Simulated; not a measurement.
# Polarisability and absorbance of two-dimensional MoSe2 (model structure), part 2 of 2

Aim: how much light one layer of MoSe2 (model structure) absorbs, and at which energies. The cell was made here by substitution or stacking, whether or not such a phase is known.

DFT, PBE, plane-wave PAW, default files, scalar-relativistic, independent-particle optical response without local fields.

So far. Step 3 (Ground state and bands): There are states at the Fermi level within the smearing, so the occupations stay smeared and the carriers get a Drude term.

## (4) Spectrum

With the density converged, the vertical transitions are summed over the zone.

This step: DFT, PBE, plane-wave PAW, default files, scalar-relativistic, independent-particle optical response without local fields.

input.yaml reads:

```yaml
crystal:
  lattice:
    - [3.28836834, 0.0, 0.0]
    - [1.64418417, 2.8478105194, 0.0]
    - [0.0, 0.0, 18.43]
  atoms:
    - { symbol: Mo, position: [0.3333333333, 0.3333333333, 0.5] }
    - { symbol: Se, position: [0.0, 0.0, 0.4068212833] }
    - { symbol: Se, position: [0.6666666667, 0.6666666667, 0.5931787167] }
kpoints:
  mp_grid: { grid: [12, 12, 1] }
scf:
  occupations: { method: fermi_dirac, width: 0.05 }
hamiltonian:
  xc: pbe
  pseudopotentials: { kind: paw }
output:
  optics:
    e_range: [0, 10]
    de: 0.05
    sigma: 0.1
    drude_damping: 0.03
    nscf_kmesh: { grid: [24, 24, 1] }
    bands: { spectra_wanted_up_to: 10 }
```

Launch:

```
$ dft run input.yaml --threads 4 --pin off --max-ram 8192MiB --backend cpu --events-out ev --progress --plain --runs-dir out
```

Numbers of over 12 decimals in the logs are rounded to 6 here.

What it wrote:

```text
[...]
Crystal: 3 atoms, lattice volume = 172.590 Å³
Basis set: ecut = 420 eV, 3445 PW (Γ)
Bands: 28, of which v1, the nominal top of the filled ones, is band 23 counted from 1 (22 counted from 0)
Symmetry: 12 space group operations
[...]
k-points: 19 of 144
[...]
SCF iter   1: F=—  HF=-15895.520027 eV  |F-HF|=—  |Δ(HF+E_count)|=         —  Δρ=2.00e-3  dr2=9.67e-3  ethr=1.77e-3  ⟨swp⟩=8.4  Hψ=2517  notcnv=0
[...]
SCF iter   9: F=-15895.519934 eV  HF=-15895.519934 eV  |F-HF|=2.91e-11  |Δ(HF+E_count)|=  1.46e-11  Δρ=2.43e-8  dr2=9.85e-13  ethr=1.00e-12  ⟨swp⟩=3.8  Hψ=1714  notcnv=0
SCF 1 converged in 9 iterations: F = -15895.519934 eV  dr2 = 9.85e-13
[...]
WARN: output.optics: on 9 of the rows wanted, those up to 10.000 eV, the energy-loss function is not bounded in the bands left out, and is left empty along some axis. In full: what the bands over the 51 summed would add to eps1, eps2 and the energy-loss function is held between a lower and an upper bound (11 Lanczos steps). eps1, eps2 and their loss function (loss_summed_bands) are given on every row as the summed ba [...]
SCF converged after 9 iterations
Free energy (F): -15895.519934 eV
[...]
Internal energy: -15895.507367 eV  (E = F + TS)
E sigma→0 (E₀):  -15895.513651 eV
Entropy (-TS):   -0.012567 eV (-4.189 meV/atom)
Fermi energy:    1.547998 eV
[...]
--- Band table (eV; the first three rows and the last of 19) ---
  k-point 0: bands = [... 19 lower, -1.4334, 0.3252, 0.7733, 0.7733, 2.0245, 2.0245, 4.7795, 4.7795, ... 1 higher]
  k-point 1: bands = [... 19 lower, -0.9597, 0.1682, 0.5010, 0.5307, 1.8958, 2.2116, 4.2729, 4.6974, ... 1 higher]
  k-point 2: bands = [... 19 lower, -1.1167, -0.5348, 0.1662, 0.3707, 1.8365, 2.4328, 3.5996, 4.5757, ... 1 higher]
  k-point 18: bands = [... 19 lower, -2.2307, -2.1139, -2.1139, 1.8507, 1.8507, 2.3747, 4.3859, 4.3859, ... 1 higher]
```

Wall time 34 s (4 threads of Intel Xeon Platinum 8488C (Sapphire Rapids), shared host); peak memory 1.7 GiB; 2.2 min of CPU time.

This step gave:

* strongest absorbance peak: 5.092 eV
* peak absorbance: 18.89 %
* bands summed: 51
* spectra valid up to: 14.60 eV
* program's estimate of the k-sum error in Im epsilon: 0.09 %
* electrons in the f-sum: 21.02

The absorbance of the free sheet, E ∥ x or y has structure finer than the step of the table below, so its rows give means over 0.25 eV, whole bins alone (the curve runs from 0.3 to 10 eV). Peaks (eV: height): 1.400: 15.3, 1.750: 16.5, 3.650: 14.0, 4.150: 18.1, 5.100: 18.9, 6.700: 15.2, 8.750: 13.0.

Absorbance of the free sheet, E ∥ x or y against photon energy; means over each step:

photon energy (eV), absorbance of the free sheet, E ∥ x or y (%) and a bar from the least value:
```
     0.50        3.6 
     0.75        3.8 
     1.00        4.5 ##
     1.25       10.3 ###############
     1.50       14.1 #######################
     1.75       15.4 ##########################
     2.00       12.8 ####################
     2.25        8.8 ###########
     2.50        5.0 ###
     2.75        6.5 ######
     3.00        9.1 ############
     3.25       10.1 ##############
     3.50       11.1 #################
     3.75       12.4 ###################
     4.00       13.9 #######################
     4.25       17.1 ##############################
     4.50       12.8 ####################
     4.75       12.9 #####################
     5.00       16.7 #############################
     5.25       15.3 ##########################
     5.50       12.7 ####################
     5.75       10.6 ################
     6.00        8.9 ############
     6.25        8.9 ############
     6.50        9.1 ############
     6.75       12.8 ####################
     7.00        6.9 #######
     7.25        6.5 ######
     7.50        6.8 #######
     7.75        4.7 ##
     8.00        5.6 ####
     8.25       10.2 ###############
     8.50       11.0 ################
     8.75       12.6 ####################
     9.00       11.5 ##################
     9.25       11.8 ##################
     9.50       10.4 ###############
     9.75       13.0 #####################
```

The Im polarisability per area, E ∥ x or y has structure finer than the step of the table below, so its rows give means over 0.5 eV, whole bins alone (the curve runs from 0.3 to 10 eV). Peaks (eV: height): 1.40: 20.5, 1.75: 17.9, 3.65: 7.04, 4.15: 8.50, 5.10: 7.27, 6.70: 4.24.

The Im polarisability per area, E ∥ x or y by photon energy; means over each step:

| photon energy (eV) | Im polarisability per area, E ∥ x or y (Å) |
| --- | --- |
| 1.0 | 8.31 |
| 1.5 | 17.6 |
| 2.0 | 11.9 |
| 2.5 | 3.84 |
| 3.0 | 5.16 |
| 3.5 | 5.83 |
| 4.0 | 6.58 |
| 4.5 | 5.57 |
| 5.0 | 6.03 |
| 5.5 | 4.17 |
| 6.0 | 2.63 |
| 6.5 | 2.87 |
| 7.0 | 1.90 |
| 7.5 | 1.47 |
| 8.0 | 1.33 |
| 8.5 | 2.37 |
| 9.0 | 2.38 |
| 9.5 | 2.08 |

Table of Re polarisability per area, E ∥ x or y by photon energy:

```csv
photon energy (eV),"Re polarisability per area, E ∥ x or y (Å)"
0.50,-13.2
0.75,1.06
1.00,7.04
1.25,14.8
1.50,1.81
1.75,-0.207
2.00,-3.80
2.25,-4.72
2.50,-1.53
2.75,2.09
3.00,1.71
3.25,1.52
3.50,2.41
3.75,0.225
4.00,3.20
4.25,-0.866
4.50,-1.56
4.75,-0.0834
5.00,0.214
5.25,-2.92
5.50,-2.47
5.75,-2.43
6.00,-1.98
6.25,-1.08
6.50,-0.614
6.75,-2.34
7.00,-2.12
7.25,-0.791
7.50,-1.25
7.75,-0.590
8.00,0.367
8.25,0.442
8.50,0.182
8.75,-0.122
9.00,-0.300
9.25,-0.416
9.50,-0.137
9.75,0.317
10.00,0.00572
```

## (5) Results

| Item | Value |
| --- | --- |
| gap on the path | 0 eV |
| strongest absorbance peak | 5.09 eV |
| peak absorbance | 18.9 % |

**Reading.** At this level (PBE, independent particles) the MoSe2 sheet is metallic or nearly so and absorbs 8.7 % of green light at normal incidence. In the base run the highest peak of the absorbance, the carriers’ rise at the lowest energies apart, is 18.9 % of normally incident light, at 5.09 eV (E ∥ x, up to 10 eV). The carriers' damping of 0.03 eV is typed, not computed; it shapes the response at the lowest energies. The run has no spin polarisation; magnetic order or correlation, untested here, could change the spectrum. In the base run the cell is 18.4 Å high, and the in-plane polarisability is (ε − 1) times that height over 4π; a run in another cell uses its own height. The Fermi-Dirac width of 0.05 eV acts as an electron temperature of 580 K in the carriers' term.

[Logs are printed without paths, hosts, clocks, repeated set-up lines and the standing remarks that a program may print on its own settings, such as how far it seeks lower states.]

[Hosts, paths, dates, database ids (printed as entryN), source tags and the programs' standing remarks are cut or masked in the printed files.]
